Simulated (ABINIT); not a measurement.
An input for ABINIT 10.8.3 (SnS2 (P-3m1)):

```
acell 3*1.0 Angstrom
rprim 
  3.645599877581 0.000000028408 0.000000000000
  -1.822799963392 3.157182091815 0.000000000000
  0.000000000000 0.000000000000 5.893400000000
ntypat 2
znucl 50 16
natom 3
typat 1 2 2
xred 
  -0.000000000000 0.000000000000 0.000000000000
  0.333333333333 0.666666666667 0.252241545298
  0.666666666667 0.333333333333 0.747758454702
pp_dirpath "pseudos"
pseudos "Sn.upf, S.upf"
ecut 38
ngkpt 3 3 2
nshiftk 1
shiftk 0 0 0
kptopt 1
chksymbreak 0
istwfk *1
occopt 1
irdwfk 1
optdriver 4
nband 194
gwcalctyp 0
ecutsigx 38
symsigma 1
nkptgw 2
kptgw 
  0.0000000000 0.0000000000 0.0000000000
  0.3333333333 0.0000000000 0.5000000000
bdgw 
  15 19
  16 19
ecuteps 6
irdscr 1
ppmodel 1
indata_prefix "in"
outdata_prefix "out"
tmpdata_prefix "tmp"
```

```sh
OMP_NUM_THREADS=1 mpirun -n 8 abinit run.abi > log
```

Q: How long will it take on 8 MPI ranks of Intel Xeon Platinum 8259CL at 2.50GHz (Skylake/Cascade Lake), shared host, and how much memory?

It took 15 s; on shared hardware allow 7.5 s to 30 s. Peak host memory was 1.5 GiB.

[Paths, hosts, dates, memory and timing lines, banners, echoed tables and standing remarks are left out of the program output.]

[Logs are printed without paths, hosts, clocks, repeated set-up lines and the standing remarks that a program may print on its own settings, such as how far it seeks lower states.]

[Runs of the session that timed out or met a known fault of the program may be left out.]

[Hosts, paths, dates, database ids (printed as entryN), source tags and the programs' standing remarks are cut or masked in the printed files.]

[G0W0 gaps are taken among the corrected bands and points alone; a level outside them can change the order at an edge.]

[Where the unnamed code stands beside ABINIT at settings called matched, ABINIT's density can come from a denser mesh and the files from another edition; pairs whose starting gaps differed by over 0.03 eV were left out, so agreement reads better than it is.]
